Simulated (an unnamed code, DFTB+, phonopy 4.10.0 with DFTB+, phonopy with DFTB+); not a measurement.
# YZn (Fm-3m): a ladder of cost for phonons, part 2 of 2

What does a cheap method lose on the vibrations of YZn (Fm-3m)?

unnamed code; DFT LDA, scalar-relativistic, plane waves, PAW (first level; the others are named where they enter).

So far, highest frequency (cm⁻¹): step 8 (from forces to phonons, DFTB+ GFN1-xTB) 192.

### 12. Force constants by phonopy, DFTB+ GFN1-xTB (own cell)

phonons.py

```python
import numpy as np
import phonopy

ph = phonopy.load('phonopy_disp.yaml', produce_fc=False, is_nac=False)
f = np.load('forces.npy')
ph.forces = f - f.mean(axis=1, keepdims=True)
ph.produce_force_constants()
ph.symmetrize_force_constants()
ph.run_mesh([3, 3, 3], is_gamma_center=True)
m = ph.get_mesh_dict()
for q, w, x in zip(m['qpoints'], m['weights'], m['frequencies']):
    print('q', np.round(q, 4), 'weight', w, 'THz', np.round(x, 3))
ph.run_mesh([15, 15, 15], is_gamma_center=True)
ph.run_thermal_properties(temperatures=[100, 300], cutoff_frequency=0.05)
for t, F, S, C in zip(*ph.thermal_properties.thermal_properties):
    print(f'T {t:.0f} K  F {F:.3f} kJ/mol  S {S:.3f} J/K/mol  Cv {C:.3f} J/K/mol')
```

On the command line:

```sh
> python phonons.py
```

Numbers from this step:

```yaml
share_of_modes_beyond_3i_cm_minus1_on_the_dense_interpolated_mesh: 0
mean_frequency: 222.3 cm⁻¹
debye_temperature_second_moment: 432 K
logarithmic_mean_frequency: 210.7 cm⁻¹
lowest_frequency_on_the_path: 0 cm⁻¹
highest_optical_zone_centre_mode_no_lo_to_term: 25.41 cm⁻¹
lowest_optical_zone_centre_mode: 25.41 cm⁻¹
lowest_mode_on_the_q_mesh_acoustic_ones_at_the_zone_centre_apart: 25.41 cm⁻¹
zero_point_energy_per_atom: 41.35 meV
heat_capacity_at_300_k: 22.55 J/(mol atoms K)
vibrational_entropy_at_300_k: 25.93 J/(mol atoms K)
```

No LO-TO term; unit eigenvectors of the mass-weighted matrix. The modes at Γ (shares of kinetic energy by element, %):

```
mode  frequency (cm⁻¹)  symmetry  Y %  Zn %
   1               0.0       T1u   58    42
   2               0.0       T1u   58    42
   3               0.0       T1u   58    42
   4              25.4       T1u   42    58
   5              25.4       T1u   42    58
   6              25.4       T1u   42    58
```

Frequencies (cm⁻¹) at each irreducible wavevector; negative means imaginary. Frequencies by wavevector:

```csv
q (fractions),star,mode 1,mode 2,mode 3,mode 4,mode 5,mode 6
0 0 0,1,0,0,0,25.41,25.41,25.41
0.3333 0 0,8,122.9,122.9,156.8,156.8,255.7,324.7
0.3333 0.3333 0,6,172.6,172.6,222.4,222.4,251.6,322.2
-0.3333 0.3333 0,12,172.1,222.3,243.1,246.4,315.8,320.2
```

Phonopy, no LO-TO term. The phonon branches at the labelled points (cm⁻¹):

```
    point  branch 1  branch 2  branch 3  branch 4  branch 5  branch 6
        Γ         0         0         0        25        25        25
  halfway       143       143       182       182       210       266
        X       197       197       257       257       285       368
  halfway       193       208       252       272       278       360
        U       183       232       237       260       303       338
jump to K       183       232       237       260       303       338
  halfway       113       145       157       202       225       286
        Γ         0         0         0        25        25        25
  halfway       102       102       129       129       209       267
        L       140       140       180       180       294       373
  halfway       165       197       214       257       274       352
        W       200       242       242       261       316       316
  halfway       198       210       259       272       275       353
        X       197       197       257       257       285       368
```

The phonon density of states has structure finer than the step of the table below, so its rows give means over 10 cm⁻¹, whole bins alone (the curve runs from -10 to 392 cm⁻¹). Peaks (cm⁻¹: height): Y 162.1: 0.0233, 182.3: 0.0256, 220.3: 0.0172, 232.9: 0.0122, 263.3: 0.0283; Zn 189.9: 0.0157, 207.6: 0.0182, 235.4: 0.0210, 248.1: 0.0185, 286.0: 0.0133, 301.2: 0.0112, 341.7: 0.0233.

Phonopy on the run's constants, 15x15x15 mesh, Gaussian sigma 2.9 cm-1. The phonon density of states by wavenumber; means over each step; values in 1/cm⁻¹/cell:

```csv
wavenumber (cm⁻¹),Y,Zn
0,4.6e-5,3.3e-5
10,1.9e-6,1.6e-6
20,1.9e-5,2.4e-5
30,3.2e-4,7.4e-5
40,4.8e-4,3.2e-4
50,4.0e-4,3.0e-4
60,0.00177,5.8e-4
70,0.00164,4.0e-4
80,0.00191,0.00206
90,0.00379,0.00117
100,0.00368,0.00126
110,0.00636,0.00281
120,0.00771,0.00308
130,0.00990,0.00301
140,0.0169,0.00536
150,0.0190,0.00530
160,0.0210,0.00739
170,0.0204,0.00802
180,0.0233,0.0132
190,0.0235,0.0151
200,0.0167,0.0137
210,0.0126,0.0167
220,0.0138,0.0152
230,0.00976,0.0161
240,0.00856,0.0181
250,0.0139,0.0164
260,0.0257,0.0128
270,0.0216,0.0112
280,0.0112,0.00870
290,0.00368,0.0100
300,3.0e-4,0.00885
310,4.8e-5,0.00708
320,3.8e-5,0.00814
330,4.1e-5,0.0170
340,3.5e-5,0.0219
350,2.1e-5,0.0166
360,8.2e-6,0.00900
370,0,0.00295
380,0,9.7e-5
```

Harmonic thermodynamic functions per atom, summed over the density of states scaled to three modes an atom; melting is ignored. Thermodynamic functions:

```
T (K)  F_vib (meV/atom)  S (J/mol-atom/K)  C_V (J/mol-atom/K)
    0             41.35                 0                   0
   50             41.23             1.014               3.158
  100             39.55             5.939               11.81
  200             27.34             17.25               20.05
  300              4.75             25.93               22.55
  400             -25.7             32.58               23.55
  500            -62.32             37.89               24.04
  600            -103.9              42.3               24.31
  700            -149.8             46.06               24.48
  800            -199.2             49.34               24.58
  900            -251.9             52.24               24.66
 1000            -307.4             54.84               24.71
```

The top of the spectrum, reached at another wavevector, goes from 178 cm⁻¹ in the first level to 373 cm⁻¹, in a cell 64.1 % larger. The imaginary modes of the first level are gone.

### 13. Side by side: unnamed-code LDA and DFTB+ GFN1-xTB (own cell)

Modes are paired by rank here, not by symmetry.

Numbers from this step:

```yaml
root_mean_square_difference: 146.1 cm⁻¹
largest_difference: 250.1 cm⁻¹
root_mean_square_difference_on_the_path: 167.5 cm⁻¹
largest_difference_on_the_path: 328.2 cm⁻¹
```

The 12 of 21 modes that differ most. Frequencies side by side:

| q (reciprocal lattice) | mode | unnamed-code LDA (cm⁻¹) | DFTB+ GFN1-xTB (own cell) (cm⁻¹) |
| --- | --- | --- | --- |
| 0 0 0 | 4 | 158.2 | 25.41 |
| 0 0 0 | 5 | 158.2 | 25.41 |
| 0 0 0.3333 | 6 | 146.6 | 324.7 |
| 0 0.3333 0.3333 | 1 | -56.68 | 172.6 |
| 0 0.3333 0.3333 | 2 | -56.68 | 172.6 |
| 0 0.3333 0.3333 | 3 | 66.53 | 222.4 |
| 0 0.3333 0.3333 | 6 | 166.5 | 322.2 |
| 0 0.3333 -0.3333 | 1 | -78.01 | 172.1 |
| 0 0.3333 -0.3333 | 2 | 54.46 | 222.3 |
| 0 0.3333 -0.3333 | 3 | 67.36 | 243.1 |
| 0 0.3333 -0.3333 | 5 | 155.1 | 315.8 |
| 0 0.3333 -0.3333 | 6 | 173.6 | 320.2 |

Lines: unnamed-code LDA. Phonon branches along the path, in cm⁻¹:

| point | branch 1 | branch 2 | branch 3 | branch 4 | branch 5 | branch 6 |
| --- | --- | --- | --- | --- | --- | --- |
| Γ | 0 | 0 | 0 | 158 | 158 | 158 |
| halfway | -41 | -41 | 110 | 138 | 163 | 163 |
| X | -72 | -71 | -71 | 170 | 170 | 178 |
| halfway | -75 | -62 | -60 | 167 | 168 | 177 |
| U | -78 | -18 | 25 | 157 | 162 | 176 |
| K | -78 | -18 | 25 | 157 | 162 | 176 |
| halfway | -49 | 102 | 102 | 133 | 139 | 164 |
| Γ | 0 | 0 | 0 | 158 | 158 | 158 |
| halfway | 69 | 69 | 74 | 148 | 148 | 153 |
| L | 108 | 108 | 116 | 125 | 125 | 131 |
| halfway | 6 | 9 | 106 | 129 | 161 | 162 |
| W | -80 | -80 | 101 | 132 | 174 | 174 |
| halfway | -77 | -75 | 25 | 158 | 171 | 177 |
| X | -72 | -71 | -71 | 170 | 170 | 178 |

The same for DFTB+ GFN1-xTB (own cell):

```
point  branch 1  branch 2  branch 3  branch 4  branch 5  branch 6
    Γ         0         0         0        25        25        25
    X       197       197       257       257       285       368
    U       183       232       237       260       303       338
    K       183       232       237       260       303       338
    Γ         0         0         0        25        25        25
    L       140       140       180       180       294       373
    W       200       242       242       261       316       316
    X       197       197       257       257       285       368
```

Differences on the mesh leave out the acoustic modes at Γ and count each listed wavevector once.

The largest difference on the solved modes is 250.1 cm⁻¹, 141 % of the first level's highest frequency, between 78i and 172 cm⁻¹ as paired by rank.

### 14. The level's own cell, DFTB+ GFN2-xTB

A level has its own equilibrium cell, which is sought here; levels that aren't relaxed below take the first one's cell. Extended tight binding keeps a minimal basis and fitted matrix elements, to save cost against DFT; its parameters were fitted to molecules.

This step: GFN2-xTB tight binding, periodic (DFTB+ 25.1).

relax.py

```python
import os
import numpy as np
from ase.io import read, write
from ase.units import Rydberg
from ase.calculators.dftb import Dftb
from ase.constraints import FixSymmetry
from ase.optimize import BFGS
from ase.filters import FrechetCellFilter

def calculator(label):
    return Dftb(label=label, directory=label, kpts={'size': (12, 12, 12), 'gamma': True}, Hamiltonian_='xTB', Hamiltonian_Method='GFN2-xTB', Hamiltonian_SCCTolerance=1e-8, Hamiltonian_MaxSCCIterations=200, Hamiltonian_Filling='Fermi { Temperature [K] = 1160 }', Hamiltonian_Mixer='Broyden { MixingParameter = 0.1 }')

atoms = read('POSCAR')
atoms.set_constraint(FixSymmetry(atoms))
atoms.calc = calculator('relax')
opt = BFGS(FrechetCellFilter(atoms), trajectory='relax.traj')
if not opt.run(fmax=0.002, steps=60):
    raise RuntimeError('relaxation not converged')
print('cell', atoms.cell.cellpar().round(4), 'volume per atom', round(atoms.get_volume() / len(atoms), 4))
atoms.set_constraint()
if not os.environ.get('OMPI_COMM_WORLD_RANK', '0').strip('0'):
    write('POSCAR_relaxed', atoms, format='vasp', direct=True, parallel=False)
```

POSCAR

```
Y  Zn
 1.0000000000000000
    -2.8791901219999998    0.0000000000000000    2.8791901219999998
     0.0000000000000000    2.8791901219999998    2.8791901219999998
    -2.8791901219999998    2.8791901219999998    0.0000000000000000
 Y   Zn 
   1   1
Direct
 -0.0000000000000000  0.0000000000000000 -0.0000000000000000
  0.5000000000000000  0.5000000000000000  0.5000000000000000
```

On the command line:

```sh
> OMP_NUM_THREADS=2 python relax.py
```

Step by step:

```
step  energy less that of the first step (eV)  largest force (eV/Å)  volume (Å³)
   1                                   0.0000                0.0027        47.74
   2                                  -0.1820                0.0015        50.16
   3                                  -0.7675                0.0004        67.70
   4                                  -0.7792                0.0002        74.38
   5                                  -0.7769                0.0002        74.88
```

```
     cell as run  before  after   change
           a (Å)   4.072  4.731  +16.2 %
           b (Å)   4.072  4.731  +16.2 %
           c (Å)   4.072  4.731  +16.2 %
volume (Å³/atom)   23.87  37.44  +56.9 %
```

Final coordinates:

```xyz
2
Lattice="-3.3454 0.0000 3.3454 0.0000 3.3454 3.3454 -3.3454 3.3454 0.0000" Properties=species:S:1:pos:R:3 pbc="T T T"
Y     0.0000    0.0000    0.0000
Zn   -3.3454    3.3454    3.3454
```

Worked out from the results:

- volume per atom: 37.44 Å³

Its volume is 56.9 % above that of the first level.

### 15. Displaced cells, DFTB+ GFN2-xTB (own cell)

forces.py

```python
import os
import numpy as np
from ase.io import read, write
from ase.units import Rydberg
from ase.calculators.dftb import Dftb
from glob import glob

def calculator(label):
    return Dftb(label=label, directory=label, kpts={'size': (4, 4, 4), 'gamma': True}, Hamiltonian_='xTB', Hamiltonian_Method='GFN2-xTB', Hamiltonian_SCCTolerance=1e-8, Hamiltonian_MaxSCCIterations=200, Hamiltonian_Filling='Fermi { Temperature [K] = 1160 }', Hamiltonian_Mixer='Broyden { MixingParameter = 0.1 }')

forces = []
for name in sorted(glob('POSCAR-*')):
    atoms = read(name, format='vasp')
    atoms.calc = calculator(name.replace('POSCAR', 'disp'))
    forces.append(atoms.get_forces())
    print(name, 'energy', round(atoms.get_potential_energy(), 6), 'eV  largest force', round(float(abs(forces[-1]).max()), 5), 'eV/A', flush=True)
np.save('forces.npy', np.array(forces))
```

POSCAR

```
Y  Zn
 1.0000000000000000
    -3.3453814999999985    0.0000000000000000    3.3453814999999993
     0.0000000000000000    3.3453814999999971    3.3453814999999993
    -3.3453814999999989    3.3453814999999976    0.0000000000000000
 Y   Zn 
   1   1
Direct
  0.0000000000000000  0.0000000000000000  0.0000000000000000
  0.4999999999999998  0.5000000000000001  0.5000000000000001
```

displace.py

```python
import phonopy
from phonopy.interface.calculator import read_crystal_structure, write_supercells_with_displacements
cell, info = read_crystal_structure('POSCAR', interface_mode='vasp')
ph = phonopy.Phonopy(cell, supercell_matrix=[3, 3, 3], primitive_matrix='P')
ph.generate_displacements(distance=0.02)
write_supercells_with_displacements('vasp', ph.supercell, ph.supercells_with_displacements)
ph.save('phonopy_disp.yaml')
print(len(ph.supercells_with_displacements), 'displaced supercells of', len(ph.supercell), 'atoms')
```

On the command line:

```sh
> python displace.py
> OMP_NUM_THREADS=2 python forces.py
```

The largest force components lie between 0.019 and 0.026 eV/Å.

### 16. Force constants by phonopy, DFTB+ GFN2-xTB (own cell)

phonons.py is that of step 12.

On the command line:

```sh
> python phonons.py
```

Numbers from this step:

```yaml
share_of_modes_beyond_3i_cm_minus1_on_the_dense_interpolated_mesh: 0.003
lowest_frequency_on_the_path: -16.82 cm⁻¹
highest_optical_zone_centre_mode_no_lo_to_term: 85.25 cm⁻¹
lowest_optical_zone_centre_mode: 85.25 cm⁻¹
lowest_mode_on_the_q_mesh_acoustic_ones_at_the_zone_centre_apart: 15.82 cm⁻¹
```

No LO-TO term; unit eigenvectors of the mass-weighted matrix. The modes at Γ (shares of kinetic energy by element, %):

```
mode  frequency (cm⁻¹)  symmetry  Y %  Zn %
   1               0.0       T1u   58    42
   2               0.0       T1u   58    42
   3               0.0       T1u   58    42
   4              85.3       T1u   42    58
   5              85.3       T1u   42    58
   6              85.3       T1u   42    58
```

Frequencies (cm⁻¹) at each irreducible wavevector; negative means imaginary. Frequencies by wavevector:

```csv
q (fractions),star,mode 1,mode 2,mode 3,mode 4,mode 5,mode 6
0 0 0,1,0,0,0,85.25,85.25,85.25
0.3333 0 0,8,59.34,64.44,64.44,88.61,88.61,102.3
0.3333 0.3333 0,6,15.82,15.82,72.02,91.33,91.33,95.44
-0.3333 0.3333 0,12,44.76,56.07,68.24,90.23,94.75,98.1
```

The thermal lines of the log leave the imaginary modes out and are not taken as results.

The top of the spectrum, reached at another wavevector, goes from 178 cm⁻¹ in the first level to 106 cm⁻¹, in a cell 56.9 % larger, which alone would push it that way. The imaginary modes of the first level are gone. Between the solved points the interpolation dips to 17i cm⁻¹, which a larger supercell would have to confirm.

### 17. Side by side: unnamed-code LDA and DFTB+ GFN2-xTB (own cell)

Worked out from the results:

| Quantity | Value |
| --- | --- |
| root-mean-square difference | 61.37 cm⁻¹ |
| largest difference | 122.8 cm⁻¹ |
| root-mean-square difference on the path | 67.4 cm⁻¹ |
| largest difference on the path | 123.7 cm⁻¹ |

The 12 of 21 modes that differ most. Frequencies side by side:

```csv
q (reciprocal lattice),mode,unnamed-code LDA (cm⁻¹),DFTB+ GFN2-xTB (own cell) (cm⁻¹)
0 0 0,4,158.2,85.25
0 0 0,5,158.2,85.25
0 0 0,6,158.2,85.25
0 0.3333 0.3333,1,-56.68,15.82
0 0.3333 0.3333,2,-56.68,15.82
0 0.3333 0.3333,4,160.3,91.33
0 0.3333 0.3333,5,166.5,91.33
0 0.3333 0.3333,6,166.5,95.44
0 0.3333 -0.3333,1,-78.01,44.76
0 0.3333 -0.3333,4,148.5,90.23
0 0.3333 -0.3333,5,155.1,94.75
0 0.3333 -0.3333,6,173.6,98.1
```

Lines: unnamed-code LDA. Phonon branches along the path, in cm⁻¹:

```csv
point,branch 1,branch 2,branch 3,branch 4,branch 5,branch 6
Γ,0,0,0,158,158,158
halfway,-41,-41,110,138,163,163
X,-72,-71,-71,170,170,178
halfway,-75,-62,-60,167,168,177
U,-78,-18,25,157,162,176
K,-78,-18,25,157,162,176
halfway,-49,102,102,133,139,164
Γ,0,0,0,158,158,158
halfway,69,69,74,148,148,153
L,108,108,116,125,125,131
halfway,6,9,106,129,161,162
W,-80,-80,101,132,174,174
halfway,-77,-75,25,158,171,177
X,-72,-71,-71,170,170,178
```

The same for DFTB+ GFN2-xTB (own cell):

| point | branch 1 | branch 2 | branch 3 | branch 4 | branch 5 | branch 6 |
| --- | --- | --- | --- | --- | --- | --- |
| Γ | 0 | 0 | 0 | 85 | 85 | 85 |
| X | -17 | -17 | 49 | 94 | 94 | 98 |
| U | 43 | 47 | 54 | 92 | 96 | 97 |
| K | 43 | 47 | 54 | 92 | 96 | 97 |
| Γ | 0 | 0 | 0 | 85 | 85 | 85 |
| L | 69 | 81 | 81 | 84 | 84 | 106 |
| W | 39 | 39 | 72 | 89 | 96 | 96 |
| X | -17 | -17 | 49 | 94 | 94 | 98 |

Differences on the mesh leave out the acoustic modes at Γ and count each listed wavevector once.

The largest difference on the solved modes is 122.8 cm⁻¹, 69 % of the first level's highest frequency, between 78i and 45 cm⁻¹ as paired by rank.

### 18. All levels side by side

Results are set side by side.

No LO-TO term in any row. Ladder, by row:

```csv
level,volume (Å³/atom),highest (cm⁻¹),mean of the real modes (cm⁻¹),"deepest imaginary point, path included (cm⁻¹; 0: none)",zero-point energy (eV/cell),CPU time (s)
unnamed-code LDA,23.87,177.7,124.9,-80.2,–,397.1
DFTB+ GFN1-xTB,23.87,192.4,124.7,-83.7,–,–
DFTB+ GFN1-xTB (own cell),39.18,373.2,222.3,0,0.08268,–
DFTB+ GFN2-xTB (own cell),37.44,106.1,73.1,-16.8,–,–
```

The highest mode spans 106.1 to 373.2 cm⁻¹ over the rows.

### 19. Outcome

- space group after relaxation: Fm-3m
- volume per atom: 23.9 Å³
- highest optical zone-centre mode (no LO-TO term) (first level): 158.2 cm⁻¹
- lowest mode on the q mesh (acoustic ones at the zone centre apart) (first level): -78.0 cm⁻¹
- highest frequency, unnamed-code LDA: 177.7 cm⁻¹
- highest frequency, DFTB+ GFN1-xTB: 192.4 cm⁻¹
- highest frequency, DFTB+ GFN1-xTB (own cell): 373.2 cm⁻¹
- highest frequency, DFTB+ GFN2-xTB (own cell): 106.1 cm⁻¹

**Reading.** In the first level's cell, DFTB+ GFN1-xTB misses unnamed-code LDA by 5.9 % of its highest frequency (root mean square). Each in its own relaxed cell, DFTB+ GFN2-xTB misses unnamed-code LDA by 35 %, and DFTB+ GFN1-xTB, the farthest, misses it by 82 % of its highest frequency (root mean square). With unnamed-code LDA, YZn is unstable, with a mode at 78i cm⁻¹, and its spectrum reaches 178 cm⁻¹. Imaginary modes count as negative numbers here; near zero a small change of the force constants moves a frequency far, so these shares overstate differences in soft modes and another measure could rank the levels otherwise. Where modes are paired by rank, a crossing of modes can hide larger changes than these shares show. On stability, DFTB+ GFN1-xTB (own cell) disagrees with the reference. Fitted and semiempirical models are trusted only near the systems that they were fitted to. These are harmonic frequencies at zero temperature: anharmonic shifts and linewidths and thermal expansion are left out. In a metal the frequencies hang on the k mesh and the smearing, most of all near Kohn anomalies. The structure comes from a database and need not be the phase that is stable at ambient conditions.

[Host names and launcher messages were left out of these logs when they were recorded.]

[Logs are printed without paths, hosts, clocks, repeated set-up lines and the standing remarks that a program may print on its own settings, such as how far it seeks lower states.]

[Hosts, paths, dates, database ids (printed as entryN), source tags and the programs' standing remarks are cut or masked in the printed files.]
